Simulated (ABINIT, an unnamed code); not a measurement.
An input for the unnamed code (TaNbAg2O6 (P4/mmm)):

```yaml
crystal:
  lattice:
    - [4.008597, 0.0, 0.0]
    - [0.0, 4.008597, 0.0]
    - [0.0, 0.0, 8.022233]
  atoms:
    - { symbol: Ta, position: [0.5, 0.5, 0.5] }
    - { symbol: Nb, position: [0.5, 0.5, 0.0] }
    - { symbol: Ag, position: [0.0, 0.0, 0.75] }
    - { symbol: Ag, position: [0.0, 0.0, 0.25] }
    - { symbol: O, position: [0.5, 0.0, 0.0] }
    - { symbol: O, position: [0.5, 0.0, 0.5] }
    - { symbol: O, position: [0.5, 0.5, 0.748523] }
    - { symbol: O, position: [0.5, 0.5, 0.251477] }
    - { symbol: O, position: [0.0, 0.5, 0.0] }
    - { symbol: O, position: [0.0, 0.5, 0.5] }
kpoints:
  mp_grid: { grid: [6, 6, 4] }
hamiltonian:
  xc: lda
scf:
  occupations: { method: fixed }
dielectric: {}
```

```sh
dft run input.yaml --threads 4 --pin off --max-ram 5529MiB --backend cpu --events-out ev --progress --plain --runs-dir out
```

**Question.** Estimate wall time and host memory on 4 threads of Arm Neoverse N1, shared host.

It took 2.4 min; on shared hardware allow 71 s to 4.7 min. Peak host memory was 1.9 GiB.

[Paths, hosts, dates, memory and timing lines, banners, echoed tables and standing remarks are left out of the program output.]

[Logs are printed without paths, hosts, clocks, repeated set-up lines and the standing remarks that a program may print on its own settings, such as how far it seeks lower states.]

[Runs of the session that timed out or met a known fault of the program may be left out.]

[Hosts, paths, dates, database ids (printed as entryN), source tags and the programs' standing remarks are cut or masked in the printed files.]

[G0W0 gaps are taken among the corrected bands and points alone; a level outside them can change the order at an edge.]

[Where the unnamed code stands beside ABINIT at settings called matched, ABINIT's density can come from a denser mesh and the files from another edition; pairs whose starting gaps differed by over 0.03 eV were left out, so agreement reads better than it is.]
